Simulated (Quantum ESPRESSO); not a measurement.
# Density vectors, real-space grid and wave-function memory for a plane-wave calculation of rhombohedral CrCl₃

Before a plane-wave calculation is started, its cutoffs and cell already fix the size of its main arrays. We estimate three of these sizes for the rhombohedral phase of CrCl₃ (space group R-3): the number of reciprocal-lattice vectors in the density, the real-space grid that carries them, and the memory taken by the wave functions. They help to decide how many processes fit on a machine and what a larger cell would cost.

## From a cutoff to a count

A cutoff $E$ keeps the plane waves with $\hbar^2G^2/2m_0\le E$, which fill a sphere of radius $G=\sqrt{E/(\hbar^2/2m_0)}$. Each reciprocal-lattice vector owns a volume $(2\pi)^3/V$. Dividing the volume of the sphere by this share gives

$$N=\frac{4\pi G^3/3}{(2\pi)^3/V}=\frac{VG^3}{6\pi^2}.$$

The approximation is to replace a count of lattice points by a volume. The true count scatters about it because the surface of the sphere cuts through the shares of individual points, and the relative scatter shrinks as the cell grows.

The density contains products of a wave function with a conjugate. Two factors limited to $G_c$ give a product reaching $2G_c$, hence $E_\rho=4E_c$. Ultrasoft potentials add augmentation charges that vary faster in space, so they need a larger ratio.

For the grid, write $\mathbf G\cdot\mathbf a_i=2\pi m_i$ with integer $m_i$. Since $|\mathbf G\cdot\mathbf a_i|\le G_\rho|a_i|$, the index is bounded by $G_\rho|a_i|/2\pi$. Indices from $-m_i$ to $m_i$ need $2m_i+1$ points, and this number is raised to a product of small primes for the fast Fourier transform.

## The numbers for CrCl₃

The starting structure came from the Materials Project. The cell used here is compressed by about 6 % along both directions within the layers, so its volume is not that of the unstrained crystal.

| quantity | symbol | value | unit | origin |
| --- | --- | --- | --- | --- |
| volume of the cell | $V$ | 164 | Å³ | from the cell |
| length of cell vector 1 | $∣a_1∣$ | 6.792 | Å | from the cell |
| length of cell vector 2 | $∣a_2∣$ | 6.792 | Å | from the cell |
| length of cell vector 3 | $∣a_3∣$ | 6.792 | Å | from the cell |
| cutoff of the wave functions | $E_c$ | 544.2 | eV | setting of the run |
| cutoff of the density | $E_\rho$ | 3810 | eV | setting of the run |
| potentials | $\text{set}$ | GBRV 1.5 PBEsol | – | setting of the run |
| states at each k-point | $N_b$ | 47 | – | computed [1] |
| irreducible k-points | $N_k$ | 14 | – | computed [1] |
| spin channels | $N_s$ | 1 | – | setting of the run |
| hardware | $\text{host}$ | Intel(R) Xeon(R) 6975P-C (Granite Rapids), 4 processes in 4 pools of k-points | – | computed [1] |

[1] Computed: Quantum ESPRESSO 7.5, DFT, PBEsol+U, plane waves with GBRV 1.5 PBEsol potentials, no spin-orbit coupling.

Constants: $\hbar^2/2m_0$ = 3.81 eV Å².

**Cutoffs.** Their ratio is

$$\frac{E_\rho}{E_c}=\frac{3810\ \text{eV}}{544.2\ \text{eV}}=7.00,$$

above the minimum of 4, as the ultrasoft potentials require.

**Density vectors.** The radius of the sphere is

$$G_\rho=\sqrt{\frac{3810\ \text{eV}}{3.81\ \text{eV Å}^2}}=31.623\ \text{Å}^{-1},$$

and the number of vectors inside it is

$$N_G=\frac{164\ \text{Å}^3\times(31.623\ \text{Å}^{-1})^3}{6\pi^2}=\frac{5.186\times10^{6}}{6\pi^2}=87580.$$

**Plane waves.** The count goes as $E^{3/2}$, so the smaller sphere of the wave functions holds

$$N_{pw}=\frac{87580}{7.00^{3/2}}=4730$$

plane waves at each k-point.

**Grid.** The three cell vectors have the same length, so one calculation serves for all:

$$m_1=m_2=m_3=\frac{31.623\ \text{Å}^{-1}\times6.792\ \text{Å}}{2\pi}=34.18.$$

The largest integer index is 34, which needs 69 points. The next number with no prime factor above 5 is 72, so the grid is $72\times72\times72$. The sphere fills only a part of it:

$$f=\frac{87580}{72\times72\times72}=0.235.$$

The low filling has a geometric cause. Without rounding, the grid would have $G_\rho|a_i|/\pi$ points along each vector, and the filling would be

$$f_0=\frac{VG_\rho^3/6\pi^2}{G_\rho^3|a_1||a_2||a_3|/\pi^3}=\frac{\pi}{6}\,\frac{V}{|a_1||a_2||a_3|}.$$

For an orthogonal cell this is $\pi/6$. In the skewed cell of CrCl₃ the volume is only about half the product of the edges, which brings $f_0$ down to roughly 0.27. Rounding up to 72 accounts for the rest.

**Memory.** A complex number in double precision takes 16 bytes. One k-point needs $16\times4730\times47=3.557\times10^{6}$ bytes, and all of them together need

$$M_\psi=\frac{16\times4730\times47\times14\times1}{2^{20}}\ \text{MiB}=47.5\ \text{MiB}.$$

| step | symbol | value | unit |
| --- | --- | --- | --- |
| ratio of the cutoffs | $E_\rho/E_c$ | 7.00 | – |
| radius of the density sphere | $G_\rho$ | 31.623 | 1/Å |
| vectors in the density sphere | $N_G$ | 87580 | – |
| plane waves per k-point | $N_{pw}$ | 4730 | – |
| largest index along vector 1, before rounding down | $m_1$ | 34.18 | – |
| grid points along vector 1 | $n_1$ | 72 | – |
| largest index along vector 2, before rounding down | $m_2$ | 34.18 | – |
| grid points along vector 2 | $n_2$ | 72 | – |
| largest index along vector 3, before rounding down | $m_3$ | 34.18 | – |
| grid points along vector 3 | $n_3$ | 72 | – |
| share of the grid that the density sphere fills | $f$ | 0.235 | – |
| wave functions at all k-points and spins | $M_\psi$ | 47.5 | MiB |

## Against the program's own figures

The references are the array sizes and the peak memory of a Quantum ESPRESSO calculation with the same cell and cutoffs.

| quantity | model | reference value | unit | model less reference |
| --- | --- | --- | --- | --- |
| vectors of the density, against the program's count | 87580 | 87517 (a) | – | +63 (+0.1 %) |
| grid along vector 1, against the grid used | 72 | 72 (a) | – | 0 |
| grid along vector 2, against the grid used | 72 | 72 (a) | – | 0 |
| grid along vector 3, against the grid used | 72 | 72 (a) | – | 0 |
| wave functions, beside the peak memory of the run | 47.5 | 700 (a) | MiB | −652 (factor 0.068) |

(a) Full calculation, as in [1].

The vector count agrees: the difference is smaller than the rounding of $V$ to three figures. The grid agrees too, but this is a weaker test. The three rows are one test by symmetry, and any largest index from 32 to 35 would also have been raised to 72.

The last row compares two different quantities. The peak also includes grids, augmentation tables, mixing history and work arrays, while some wave functions may be kept on disk. The four processes share out the k-points, but each holds its own grids and tables. One complex array on the full grid takes roughly 6 MiB, so three such arrays in each of the four processes would already outweigh all the wave functions. That these arrays make up most of the peak is plausible, but the comparison doesn't show it. It does show that $M_\psi$ can't stand in for the total memory at this cell size.

## What changes the estimate

Both $N_G$ and $N_{pw}$ are proportional to $V$. Undoing the compression within the layers, at the same layer spacing, would raise both by about 13 %, since $1/0.94^2\approx1.13$. The layer spacing is uncertain too: weak dispersion forces hold the layers together, and a semilocal functional describes these poorly. For an isolated layer, the vacuum in the cell counts as fully as the crystal.

The grid moves in steps. Here $E_\rho$ could rise by about a tenth before 72 points became too few. Raising $E_\rho$ adds only grid work, whereas raising $E_c$ enlarges every matrix operation on the wave functions.

The single spin channel matters for this substance, because its chromium ions carry magnetic moments. A spin-polarised calculation doubles $M_\psi$ to about 95 MiB with the same states and k-points. Spin-orbit coupling with two-component functions doubles both the length and the number of the states, a factor of four over the present case. A magnetic order that lowers the symmetry may add k-points as well.

## Use in planning a calculation

The vector count and the grid can be used directly to judge the cost of a cutoff or a cell; an error of a few per cent is harmless there. For a memory request, the safer basis is the measured peak of a small run, with the formulas used to scale its parts. Grid arrays grow as $V$. The wave functions at one k-point grow as $V^2$, because both $N_{pw}$ and $N_b$ follow the size of the cell. Doubling all three cell vectors therefore multiplies the memory for one k-point by 64, to roughly 0.2 GB, while each grid array grows only eightfold. A request of this kind should leave room for an error of a factor of two, since work arrays depend on the algorithm and on how the processes are divided.

Cost of the run (Quantum ESPRESSO's pw.x, SCF, PBEsol+U, CrCl3, 8 atoms, k-mesh 4×4×4, cutoff 544.2 eV): 33 s of wall time on 4 MPI ranks of Intel Xeon 6975P-C (Granite Rapids), shared host.
